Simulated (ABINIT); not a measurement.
**BP (F-43m): third-order response**

It takes space group F-43m (No. 216, cubic). Conventional cell: a = 4.487 Å, b = 4.487 Å, c = 4.487 Å, α = 90.00°, β = 90.00°, γ = 90.00°. Nearest to B lie 4 P at 1.94 Å. P has 4 B at 1.94 Å nearest. Farther neighbours are not listed.

```
B P
1.0
    -2.24361    0.00000    2.24361
     0.00000    2.24361    2.24361
    -2.24361    2.24361    0.00000
B P
1 1
Direct
  0.00000 0.00000 0.00000
  0.25000 0.25000 0.25000
```

```
method                                                                 : DFT LDA, scalar-relativistic, plane waves, PseudoDojo norm-conserving pseudopotentials
program                                                                : ABINIT 10.8.3
settings of one run                                                    : cutoff 34 Ha, 8×8×8 k-mesh, nonlocal form Legendre, fixed occupations, q point (0, 0, 0), field response on, Raman on, tolvrs 1.00e-10
notes                                                                  : The program’s warnings: input ival=0 not equal disk file ival=4
. These are harmonic frequencies at zero temperature: anharmonic shifts and linewidths and thermal expansion are left out.
space group after relaxation                                           : F-43m
volume per atom                                                        : 11.3 Å³
highest optical zone-centre mode (no LO-TO term)                       : 821.1 cm⁻¹
highest mode moved by the LO-TO term                                   : 828.6 cm⁻¹
mean high-frequency dielectric constant                                : 9.14
largest Born charge in size (third of the trace)                       : 0.643 e
mean static dielectric constant                                        : 9.30
imaginary optical modes at the zone centre (no q mesh in this session) : none
```

The largest Raman activity of BP (F-43m) lies at 821 cm⁻¹ and the strongest infrared line at 821 cm⁻¹ (transverse modes). At the LDA level the optical modes of BP (F-43m) at the zone centre (no LO-TO term) lie at 821 cm⁻¹.

Measured cost of this study's runs, whether or not they are used above (ABINIT, LDA, BP, 2 atoms), on shared hosts:

| run | k-mesh | cutoff | hardware | wall time |
| --- | --- | --- | --- | --- |
| single point | 6×6×6 | 34 Ha | 4 MPI ranks of Arm Neoverse V1 | 2.9 s |
| relax cell and atoms | 10×10×10 | 42 Ha | 4 MPI ranks of Arm Neoverse V1 | 19 s |
| single point | 8×8×8 | 34 Ha | 4 MPI ranks of Arm Neoverse V1 | 4 s |
| non-self-consistent bands | 12×12×12 | 34 Ha | 4 MPI ranks of Arm Neoverse V1 | 4.6 s |
| zone-centre linear response | 8×8×8 | 34 Ha | 4 MPI ranks of Arm Neoverse V1 | 5.6 min |
| zone-centre analysis | 8×8×8 | 34 Ha | 1 thread of Arm Neoverse V1 | 0.8 s |

Each time is that of one step. Some steps read the files of earlier runs, which need not all be listed here.

[Host names and launcher messages were left out of these logs when they were recorded.]

[Logs are printed without paths, hosts, clocks, repeated set-up lines and the standing remarks that a program may print on its own settings, such as how far it seeks lower states.]

[Hosts, paths, dates, database ids (printed as entryN), source tags and the programs' standing remarks are cut or masked in the printed files.]
